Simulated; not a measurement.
# Charge state +1 of V_C in MgB2C2 (Pnnm)

Aim: the structure, spin and electronic states of V_C in MgB2C2 (Pnnm) with charge +1. The model is a cell of 80 host atoms with 1 C taken out.

Calculated with an electronic-structure code; plane-wave PAW DFT, PBEsol; relaxation and single points of a defect supercell at fixed charge in a uniform background.

### 1. The structure

The cell holds 79 atoms: 16 Mg, 32 B and 31 C. Cell: a = 8.529 Å, b = 8.529 Å, c = 11.064 Å, α = 90.0°, β = 90.0°, γ = 65.6°. It derives from MgB2C2 (space group Pnnm). Nearest the centre at fractional (0.497, 0.282, 0.625): B45 at 1.57 Å, B71 at 1.59 Å, B52 at 1.59 Å, Mg44 at 2.33 Å, Mg63 at 2.33 Å, Mg42 at 2.39 Å, C77 at 2.72 Å, C57 at 2.72 Å. The cell carries charge +1.

Structure file:

```xyz
79
Lattice="4.6170 7.1710 0.0000 -4.6170 7.1710 0.0000 0.0000 0.0000 11.0636" Properties=species:S:1:pos:R:3 pbc="T T T"
Mg   -2.3085    3.5855    1.3829
Mg    2.3085    3.5855    1.3829
Mg    0.0000    0.0000    0.0000
Mg    0.0000    7.1710    0.0000
B    -0.5350    5.2320    1.3829
B    -0.5350   12.4030    1.3829
B     0.5350    1.9390    1.3829
B     0.5350    9.1100    1.3829
B    -1.7735    8.8175    0.0000
B     2.8435    8.8175    0.0000
B    -2.8435    5.5245    0.0000
B     1.7735    5.5245    0.0000
C    -0.9958    1.5835    1.3829
C    -0.9958    8.7545    1.3829
C     0.9958    5.5875    1.3829
C     0.9958   12.7585    1.3829
C    -1.3128    5.1690    0.0000
C     3.3043    5.1690    0.0000
C    -3.3043    9.1730    0.0000
C     1.3128    9.1730    0.0000
Mg   -2.3085    3.5855    4.1488
Mg    2.3085    3.5855    4.1488
Mg    0.0000    0.0000    2.7659
Mg    0.0000    7.1710    2.7659
B    -0.5350    5.2320    4.1488
B    -0.5350   12.4030    4.1488
B     0.5350    1.9390    4.1488
B     0.5350    9.1100    4.1488
B    -1.7735    8.8175    2.7659
B     2.8435    8.8175    2.7659
B    -2.8435    5.5245    2.7659
B     1.7735    5.5245    2.7659
C    -0.9958    1.5835    4.1488
C    -0.9958    8.7545    4.1488
C     0.9958    5.5875    4.1488
C     0.9958   12.7585    4.1488
C    -1.3128    5.1690    2.7659
C     3.3043    5.1690    2.7659
C    -3.3043    9.1730    2.7659
C     1.3128    9.1730    2.7659
Mg   -2.3085    3.5855    6.9147
Mg    2.3085    3.5855    6.9147
Mg    0.0000    0.0000    5.5318
Mg    0.0000    7.1710    5.5318
B    -0.5350    5.2320    6.9147
B    -0.5350   12.4030    6.9147
B     0.5350    1.9390    6.9147
B     0.5350    9.1100    6.9147
B    -1.7735    8.8175    5.5318
B     2.8435    8.8175    5.5318
B    -2.8435    5.5245    5.5318
B     1.7735    5.5245    5.5318
C    -0.9958    1.5835    6.9147
C    -0.9958    8.7545    6.9147
C     0.9958   12.7585    6.9147
C    -1.3128    5.1690    5.5318
C     3.3043    5.1690    5.5318
C    -3.3043    9.1730    5.5318
C     1.3128    9.1730    5.5318
Mg   -2.3085    3.5855    9.6806
Mg    2.3085    3.5855    9.6806
Mg    0.0000    0.0000    8.2977
Mg    0.0000    7.1710    8.2977
B    -0.5350    5.2320    9.6806
B    -0.5350   12.4030    9.6806
B     0.5350    1.9390    9.6806
B     0.5350    9.1100    9.6806
B    -1.7735    8.8175    8.2977
B     2.8435    8.8175    8.2977
B    -2.8435    5.5245    8.2977
B     1.7735    5.5245    8.2977
C    -0.9958    1.5835    9.6806
C    -0.9958    8.7545    9.6806
C     0.9958    5.5875    9.6806
C     0.9958   12.7585    9.6806
C    -1.3128    5.1690    8.2977
C     3.3043    5.1690    8.2977
C    -3.3043    9.1730    8.2977
C     1.3128    9.1730    8.2977
```

Known beforehand: the electronic dielectric constant, (10.49, 6.47, 9.37), and the static one, (15.98, 10.31, 13.23), computed on the host (DFPT, PBEsol).

The cell's shortest repeat is 8.5 Å.

The total moment is held at 1 μB.

### 2. Geometry, PBEsol

Random displacements of about 0.05 Å break the site symmetry at the start, so that the relaxation can reach a distorted minimum if there is one. Forces are taken at the zone centre alone. The cell holds 1 electron fewer than the neutral one, with a uniform background that keeps it neutral on the whole. The electron count is odd, so at least one spin is unpaired; this run locks the moment at 1 μB.

File qp1_M1.relax/input.yaml:

```yaml
crystal:
  lattice:
    - [4.61704896, 7.1710112, 0.0]
    - [-4.61704896, 7.1710112, 0.0]
    - [0.0, 0.0, 2.76589616]
  atoms:
    - { symbol: Mg, position: [0.0, 0.5, 0.5] }
    - { symbol: Mg, position: [0.5, 0.0, 0.5] }
    - { symbol: Mg, position: [0.0, 0.0, 0.0] }
    - { symbol: Mg, position: [0.5, 0.5, 0.0] }
    - { symbol: B, position: [0.30686491, 0.42274145, 0.5] }
    - { symbol: B, position: [0.80686491, 0.92274145, 0.5] }
    - { symbol: B, position: [0.19313509, 0.07725855, 0.5] }
    - { symbol: B, position: [0.69313509, 0.57725855, 0.5] }
    - { symbol: B, position: [0.42274145, 0.80686491, 0.0] }
    - { symbol: B, position: [0.92274145, 0.30686491, 0.0] }
    - { symbol: B, position: [0.07725855, 0.69313509, 0.0] }
    - { symbol: B, position: [0.57725855, 0.19313509, 0.0] }
    - { symbol: C, position: [0.00257364, 0.21824658, 0.5] }
    - { symbol: C, position: [0.50257364, 0.71824658, 0.5] }
    - { symbol: C, position: [0.49742636, 0.28175342, 0.5] }
    - { symbol: C, position: [0.99742636, 0.78175342, 0.5] }
    - { symbol: C, position: [0.21824658, 0.50257364, 0.0] }
    - { symbol: C, position: [0.71824658, 0.00257364, 0.0] }
    - { symbol: C, position: [0.28175342, 0.99742636, 0.0] }
    - { symbol: C, position: [0.78175342, 0.49742636, 0.0] }
  supercell: [1, 1, 4]
  defects: [{ vacancy: 54 }]
total_charge: 1
basis:
  ecutwfc: 420
  xc_grid: 2
hamiltonian:
  xc: pbesol
kpoints:
  mp_grid: { grid: [1, 1, 1] }
magnetization:
  spin_polarized: true
  initial_magnetization: 1
  spin_locking: { lock_magnetization: hard }
scf:
  occupations: { method: fixed }
  max_iter: 60
output:
  forces: true
  charged_corrections:
    epsilon: [10.49, 6.47, 9.37]
    static_epsilon: [15.98, 10.31, 13.23]
relax:
  f_tol: 0.02
  max_steps: 80
  random_displacement: { amplitude: 0.05, seed: 6867 }
checkpoint:
  write: "../qp1_M1.relax.run"
  compress: false
  write_wavefunctions: true
  write_every: 100000
```

On the command line:

```console
$ dft run input.yaml --threads 4 --pin off --max-ram 6594MiB --backend cpu --events-out ev --progress --plain --runs-dir out
```

Numbers of over 12 decimals in the logs are rounded to 6 here.

The program printed:

```text
[... repeated set-up lines and file paths are left out, and long positions are rounded to six places ...]
Engine: dft, aarch64-unknown-linux-gnu
Pseudopotentials: kind: paw
Pseudopotential: Mg, paw, valence charge 10, recommended cutoff 420 eV (normal), Mg.paw
Pseudopotential: B, paw, valence charge 3, recommended cutoff 420 eV (normal), B.paw
Pseudopotential: C, paw, valence charge 4, recommended cutoff 420 eV (normal), C.paw
Functional definition: PBEsol
  exchange = pbesol_x
  correlation = pbesol_c
Crystal: 79 atoms, lattice volume = 732.606 Å³
Basis set: ecut = 420 eV, 14317 PW (Γ), exchange–correlation on 120×120×150 points (8 copies of the dense FFT grid, shifted against one another)
Bands: 269, of which v1, the nominal top of the filled ones, is band 190 counted from 1 (189 counted from 0)
Symmetry: 1 space group operations
k-points: 1
Non-local potential: Mg, projectors of the file, l = 0: 3, l = 1: 2, l = 2: 1
Non-local potential: B, projectors of the file, l = 0: 2, l = 1: 2, l = 2: 1
Non-local potential: C, projectors of the file, l = 0: 2, l = 1: 2, l = 2: 1
PAW form: soft (Blöchl's): semilocal exchange-correlation on the pseudo side does not see the compensation charge
PAW frozen core: Mg, regenerated for the run's functional, and the local potential with it (the file was generated under x = pbe(κ = 0.804, μ = 0.219515), c = pbe(β = 0.066725))
PAW frozen core: B, regenerated for the run's functional, and the local potential with it (the file was generated under x = pbe(κ = 0.804, μ = 0.219515), c = pbe(β = 0.066725))
PAW frozen core: C, regenerated for the run's functional, and the local potential with it (the file was generated under x = pbe(κ = 0.804, μ = 0.219515), c = pbe(β = 0.066725))
PAW one-centre angular grid: Mg, 110 points (default); XC on 64 Gauss nodes
PAW one-centre angular grid: B, 110 points (default); XC on 64 Gauss nodes
PAW one-centre angular grid: C, 110 points (default); XC on 64 Gauss nodes
Initial density: superposition of atomic densities (chi_scale 0.1, normalization cell, long waves kept (reshape's long-wave potential 0.15 eV rms))
Starting moments: Σ|m| = 1 μB on 79 of 79 sites
Initial wavefunctions: pseudopotential atomic-orbital guess
Functional: x = pbesol(κ = 0.804, μ = 0.123457), c = pbesol(β = 0.046)
SCF iter   1: F=—  HF=-43175.503657 eV  |F-HF|=—  |Δ(HF+E_count)|=         —  Δρ=5.51e-2 (↑5.40e-2 ↓5.51e-2)  dr2=1.07e2  dr2_m=3.52e-2  M=1.000 μB ∫|m|=1.006 μB  β_m=0.30  ethr=3.10e-3  ⟨swp⟩=5.0  Hψ=1712  notcnv=0  defer=148
preconditioner: auto → Resta (q_TF=auto, 2.444 Å⁻¹)  ε∞=3.8  [insulator: Δε(μ)=0.387 eV  Ē_g=13.063 eV  n_scr=194 (ndim 8)  ℏωp=21.7 eV  f_vac=0.000  ε∞_Penn≈3.8]
spin=Collinear: Resta preconditioning applied to the charge; magnetization (m = ρ↑ − ρ↓) channel mixes plain (no charge-response kernel on spin).
SCF iter   2: F=—  HF=-43154.905335 eV  |F-HF|=—  |Δ(HF+E_count)|=    2.06e1  Δρ=3.54e-2 (↑3.46e-2 ↓3.54e-2)  dr2=4.30e1  dr2_m=1.68e-2  M=1.000 μB ∫|m|=1.017 μB  β_m=0.54  ethr=3.10e-3  ⟨swp⟩=2.0  Hψ=810  notcnv=0  defer=148
SCF iter   3: F=—  HF=-43140.335820 eV  |F-HF|=—  |Δ(HF+E_count)|=    1.46e1  Δρ=6.83e-3 (↑6.63e-3 ↓6.83e-3)  dr2=1.67e0  dr2_m=2.34e-3  M=1.000 μB ∫|m|=1.156 μB  β_m=0.65  ethr=3.10e-3  ⟨swp⟩=2.5  Hψ=739  notcnv=0  defer=152
SCF iter   4: F=—  HF=-43139.887478 eV  |F-HF|=—  |Δ(HF+E_count)|=   4.48e-1  Δρ=1.71e-3 (↑1.71e-3 ↓1.70e-3)  dr2=1.17e-1  dr2_m=5.08e-4  M=1.000 μB ∫|m|=1.147 μB  β_m=0.81  ethr=4.41e-4  ⟨swp⟩=2.0  Hψ=773  notcnv=0  defer=154
SCF iter   5: F=—  HF=-43139.890465 eV  |F-HF|=—  |Δ(HF+E_count)|=   2.99e-3  Δρ=6.39e-4 (↑6.39e-4 ↓5.85e-4)  dr2=2.29e-2  dr2_m=1.01e-4  M=1.000 μB ∫|m|=1.158 μB  β_m=0.79  ethr=3.09e-5  ⟨swp⟩=3.0  Hψ=647  notcnv=0  defer=155
SCF iter   6: F=—  HF=-43139.890110 eV  |F-HF|=—  |Δ(HF+E_count)|=   3.55e-4  Δρ=2.00e-4 (↑2.00e-4 ↓1.93e-4)  dr2=1.52e-3  dr2_m=1.27e-5  M=1.000 μB ∫|m|=1.161 μB  β_m=0.87  ethr=6.04e-6  ⟨swp⟩=3.0  Hψ=588  notcnv=0  defer=155
SCF iter   7: F=—  HF=-43139.890969 eV  |F-HF|=—  |Δ(HF+E_count)|=   8.58e-4  Δρ=7.30e-5 (↑7.30e-5 ↓6.93e-5)  dr2=3.90e-4  dr2_m=1.35e-6  M=1.000 μB ∫|m|=1.162 μB  β_m=0.86  ethr=4.01e-7  ⟨swp⟩=2.0  Hψ=709  notcnv=0  defer=155
SCF iter   8: F=—  HF=-43139.890995 eV  |F-HF|=—  |Δ(HF+E_count)|=   2.63e-5  Δρ=2.60e-5 (↑2.60e-5 ↓2.48e-5)  dr2=5.18e-5  dr2_m=1.65e-7  M=1.000 μB ∫|m|=1.163 μB  β_m=0.80  ethr=1.03e-7  ⟨swp⟩=2.0  Hψ=562  notcnv=0  defer=155
SCF iter   9: F=-43139.890993 eV  HF=-43139.890993 eV  |F-HF|=3.13e-7  |Δ(HF+E_count)|=   1.87e-6  Δρ=7.14e-6 (↑6.82e-6 ↓7.14e-6)  dr2=2.12e-6  dr2_m=1.82e-8  M=1.000 μB ∫|m|=1.162 μB  ethr=2.64e-9  ⟨swp⟩=3.5  Hψ=1213  notcnv=0
SCF 1 converged in 9 iterations: F = -43139.890993 eV  dr2 = 2.12e-6
  greatest PAW one-centre occupation: 1.000 electrons in one spin orbital (limit 2), on the Mg atom at site 23 (counted from 0), in its partial waves of l = 0
relax step   1: F+E_penalty+E_count = -43139.89099266 eV  Δ(F+E_penalty+E_count) = +0.000e0 eV  max|allowed force component| = 2.839e0 eV/Å  Δτ_max = 0.0000 Å  (9 SCF iters, dr2 threshold 1.00e-5 eV, accepted)
[... the SCF cycles and remarks between the steps are left out from here to the last step ...]
relax step   2: F+E_penalty+E_count = -43141.97379087 eV  Δ(F+E_penalty+E_count) = -2.083e0 eV  max|allowed force component| = 1.736e0 eV/Å  Δτ_max = 0.0945 Å  (6 SCF iters, dr2 threshold 1.00e-4 eV, accepted)
relax step   3: F+E_penalty+E_count = -43142.43742413 eV  Δ(F+E_penalty+E_count) = -4.636e-1 eV  max|allowed force component| = 4.876e-1 eV/Å  Δτ_max = 0.2000 Å  (6 SCF iters, dr2 threshold 1.00e-4 eV, accepted)
relax step   4: F+E_penalty+E_count = -43142.51758059 eV  Δ(F+E_penalty+E_count) = -8.016e-2 eV  max|allowed force component| = 5.764e-1 eV/Å  Δτ_max = 0.1509 Å  (6 SCF iters, dr2 threshold 1.87e-5 eV, accepted)
relax step   5: F+E_penalty+E_count = -43142.64526874 eV  Δ(F+E_penalty+E_count) = -1.277e-1 eV  max|allowed force component| = 7.092e-2 eV/Å  Δτ_max = 0.0569 Å  (5 SCF iters, dr2 threshold 2.62e-5 eV, accepted)
relax step   6: F+E_penalty+E_count = -43142.65048813 eV  Δ(F+E_penalty+E_count) = -5.219e-3 eV  max|allowed force component| = 2.712e-2 eV/Å  Δτ_max = 0.0100 Å  (7 SCF iters, accepted)
SCF iter   1: F=—  HF=-43142.651723 eV  |F-HF|=—  |Δ(HF+E_count)|=         —  Δρ=2.87e-4 (↑2.82e-4 ↓2.87e-4)  dr2=1.86e-3  dr2_m=3.48e-6  M=1.000 μB ∫|m|=1.169 μB  β_m=0.30  ethr=6.38e-6  ⟨swp⟩=4.5  Hψ=926  notcnv=0  defer=155
SCF iter   2: F=—  HF=-43142.651430 eV  |F-HF|=—  |Δ(HF+E_count)|=   2.93e-4  Δρ=2.03e-4 (↑2.00e-4 ↓2.03e-4)  dr2=8.35e-4  dr2_m=1.83e-6  M=1.000 μB ∫|m|=1.169 μB  β_m=0.62  ethr=4.91e-7  ⟨swp⟩=1.0  Hψ=554  notcnv=0  defer=152
SCF iter   3: F=—  HF=-43142.651218 eV  |F-HF|=—  |Δ(HF+E_count)|=   2.12e-4  Δρ=2.36e-5 (↑2.35e-5 ↓2.36e-5)  dr2=9.79e-6  dr2_m=5.99e-8  M=1.000 μB ∫|m|=1.169 μB  β_m=0.66  ethr=2.20e-7  ⟨swp⟩=2.0  Hψ=726  notcnv=0  defer=148
SCF iter   4: F=—  HF=-43142.651417 eV  |F-HF|=—  |Δ(HF+E_count)|=   1.99e-4  Δρ=6.99e-6 (↑6.99e-6 ↓6.99e-6)  dr2=9.18e-7  dr2_m=1.06e-8  M=1.000 μB ∫|m|=1.169 μB  β_m=0.79  ethr=2.58e-9  ⟨swp⟩=2.0  Hψ=737  notcnv=0  defer=148
SCF iter   5: F=—  HF=-43142.651417 eV  |F-HF|=—  |Δ(HF+E_count)|=   2.15e-7  Δρ=1.53e-6 (↑1.53e-6 ↓1.47e-6)  dr2=1.09e-7  dr2_m=1.02e-9  M=1.000 μB ∫|m|=1.169 μB  β_m=0.80  ethr=2.64e-11  ⟨swp⟩=4.0  Hψ=1327  notcnv=0
SCF iter   6: F=-43142.651417 eV  HF=-43142.651417 eV  |F-HF|=1.28e-9  |Δ(HF+E_count)|=   6.03e-9  Δρ=5.33e-7 (↑5.33e-7 ↓5.11e-7)  dr2=1.15e-8  dr2_m=1.70e-10  M=1.000 μB ∫|m|=1.169 μB  ethr=2.64e-11  ⟨swp⟩=3.0  Hψ=1099  notcnv=0
SCF 7 converged in 6 iterations: F = -43142.651417 eV  dr2 = 1.15e-8
relax step   7: F+E_penalty+E_count = -43142.65141683 eV  Δ(F+E_penalty+E_count) = -9.287e-4 eV  max|allowed force component| = 1.845e-2 eV/Å  Δτ_max = 0.0086 Å  (6 SCF iters, accepted)
NSCF: frozen V_eff on 1 k-points
the band table was solved once a step of the walk had ended and its energy, with any forces and stress, was formed, with the checks that follow a solve (2579 applications of the Hamiltonian). They found nothing against the state; [...]
SCF converged after 6 iterations
Stability checked in part: among states of this total moment the steps that led to this state did not find it unstable. No probe was made; neither looks for a lower state of another moment (fixed_total_moment; see scf.lower_state_search)
Magnetization: 1.0000 μB (190.0000 up, 189.0000 down)
Absolute magnetization: 1.1721 μB (∫|ρ↑−ρ↓|, with the PAW one-centre terms)
Spin contamination: 0.0036 ħ² per cell (⟨S²⟩ above its minimum at these occupations)
Per-site moments (μB) at R_I (Å): [(0.00151958, 0.950463), (1.2082894484739206e-5, 0.948315), (0.000824605, 0.947708), [... 76 left out ...]
Free energy (F): -43142.651417 eV
Harris-Foulkes:  -43142.651417 eV  (|F-HF|=1.28e-9)
Internal energy: -43142.651417 eV  (E = F + TS)
E sigma→0 (E₀):  -43142.651417 eV
Fermi energy:    8.699005 (↑ 8.699005, ↓ 7.664361) eV
--- Per-component energies (eV) ---
  E_band       = -4915.135096
  E_kinetic    = 5580.479663
  E_local      = -30314.934931  (includes V_loc(G=0)·N_el)
  E_nonlocal   = 2743.716814
  E_hartree    = 10723.840050
  E_xc         = -2974.826982
  E_vxc        = -3671.895523  (∫ρ·V_xc dr)
  E_paw        = -9857.550940  (= ΣΔE_a)
  E_vpaw       = -700.182148  (= ΣTr[D̂ρ^β])
  E_aug_tail   = 0.000130  (compensation charges beyond the density's cutoff)
  E_ewald      = -19045.441882
  E_core_change = 2.066662  (= ΣΔE_core)
  E_smearing   = -0.000000  (= −TS)
  E_closure    = -0.000000  (closes the sum)
  E_deformation_potential = 16.434427  (in the stress; not in F)
  Σ components = -43142.651417   (vs F -43142.651417, Δ=0.00e0)
--- Forces (eV/Å), atoms counted from 1 ---
  atom   1  Mg     0.00334218    -0.00312450    -0.00029686
  atom   2  Mg    -0.00018893    -0.00113806     0.00067425
  [... 39 atoms left out ...]
  atom  42  Mg     0.01844656    -0.01486811     0.00028306
  [... 1 atom left out ...]
  atom  44  Mg     0.00113103    -0.00012187     0.00162775
  atom  45  B      0.00431881     0.00463607     0.00035117
  [... 6 atoms left out ...]
  atom  52  B     -0.00019164     0.00343371    -0.00314940
  [... 3 atoms left out ...]
  atom  56  C     -0.00036981    -0.00173278     0.00368556
  atom  57  C      0.00078905    -0.00331179     0.00384781
  [... 5 atoms left out ...]
  atom  63  Mg     0.00253695    -0.00163575    -0.00161405
  [... 7 atoms left out ...]
  atom  71  B     -0.00643631     0.00426301    -0.00798380
  [... 4 atoms left out ...]
  atom  76  C     -0.00192826     0.00120557    -0.00173484
  atom  77  C      0.00331818    -0.00231095     0.00397214
  [... 2 atoms left out ...]
  max |Σ_I F_I| component: 1.82e-5 eV/Å
--- Charged-cell corrections in eV (Makov–Payne, q = +1.000 e, ε = [15.980, 10.310, 13.230]) ---
  F (periodic)     = -43142.651417  (uncorrected; the corrections below are reported, never added to it)
  E_corr1          = +0.170678  (monopole, q²α_M/2ε̄L, of the cell on which ε is isotropic)
  F Makov-Payne    = -43142.480739  (F + E_corr1; no measured alignment; for a localised charge, not one spread in a band: unchecked)
  no potential alignment in this run, which stands beside a crystal: run the host's input off dft write-host-input, and read the two finished runs by dft place-levels (neither reads a slab, a wire or a sheet, whose cell leaves a vacuum)
--- Band table (eV) ---
  k-point 0 ↑: bands = ["-66.8888", "-66.8872", "-66.8692", "-66.8386", [... 261 left out ...] "16.9741", "17.1133", "17.2512", "17.3262"]
  k-point 0 ↓: bands = ["-66.8887", "-66.8871", "-66.8611", "-66.8375", [... 261 left out ...] "17.0193", "17.1593", "17.2759", "17.3829"]
--- Relaxed structure (7 steps of the walk, 7 accepted, 0 SCFs on fresh bases) ---
  F+E_penalty+E_count = -43142.65141683 eV   max|allowed force component| = 1.845e-2 eV/Å
  atoms:
    - { symbol: Mg, position: [-0.001224, 0.497570, 0.125021] }
    - { symbol: Mg, position: [0.498625, 0.000365, 0.125018] }
    [... 39 atoms left out ...]
    - { symbol: Mg, position: [0.490661, 0.018081, 0.625024] }
    [... 1 atom left out ...]
    - { symbol: Mg, position: [0.493725, 0.505537, 0.500698] }
    - { symbol: B, position: [0.307230, 0.420899, 0.624965] }
    [... 6 atoms left out ...]
    - { symbol: B, position: [0.583892, 0.189285, 0.485881] }
    [... 3 atoms left out ...]
    - { symbol: C, position: [0.222326, 0.498506, 0.500354] }
    - { symbol: C, position: [0.717581, 0.007952, 0.501838] }
    [... 5 atoms left out ...]
    - { symbol: Mg, position: [0.493683, 0.505577, 0.749291] }
    [... 7 atoms left out ...]
    - { symbol: B, position: [0.584220, 0.189132, 0.764366] }
    [... 4 atoms left out ...]
    - { symbol: C, position: [0.222336, 0.498419, 0.749630] }
    - { symbol: C, position: [0.717640, 0.007854, 0.748203] }
    [... 2 atoms left out ...]
```

Elapsed: 47 s, on 4 threads of Arm Neoverse V2, shared host; peak memory 1.4 GiB; 3 min of CPU time.

Relaxation path:

```tsv
step	energy less that of the first step (eV)	largest force component (eV/Å)
1	0.0000	2.8387
2	-2.0828	1.7364
3	-2.5464	0.4876
4	-2.6266	0.5764
5	-2.7543	0.0709
6	-2.7595	0.0271
7	-2.7604	0.0184
```

The atoms that moved most (Å, from the sites as typed, ahead of the random displacement, the mean shift of all atoms taken out):

```tsv
atom	dx	dy	dz	length
B71	0.052	0.026	0.159	0.169
B52	0.050	0.024	-0.156	0.166
Mg42	-0.125	0.067	0.000	0.142
Mg41	0.060	-0.033	0.000	0.069
Mg62	0.053	0.027	0.003	0.060
Mg43	0.052	0.027	-0.003	0.059
Mg63	-0.054	-0.001	-0.008	0.054
Mg44	-0.053	-0.001	0.008	0.054
```

The largest force component ends at 0.0184 eV/Å, within the tolerance of 0.02 eV/Å. The energy fell by 2.76 eV, counted from the randomly displaced start.

Neighbours of the ideal centre at the end:

```tsv
atom	distance (Å)
B45	1.564
B52	1.747
B71	1.751
Mg42	2.273
Mg44	2.342
Mg63	2.342
C57	2.684
C77	2.685
C76	2.689
C56	2.690
```

(Part 1 of 2 ends here.)

[Logs are printed without paths, hosts, clocks, repeated set-up lines and the standing remarks that a program may print on its own settings, such as how far it seeks lower states.]

[Hosts, paths, dates, database ids (printed as entryN), source tags and the programs' standing remarks are cut or masked in the printed files.]

[A defect's name tells the site on which it was built; relaxed atoms can leave that site.]

[For some hosts the program warned that the k-mesh of the response run may be too coarse for force constants and the static dielectric constant; such warnings are not shown here.]
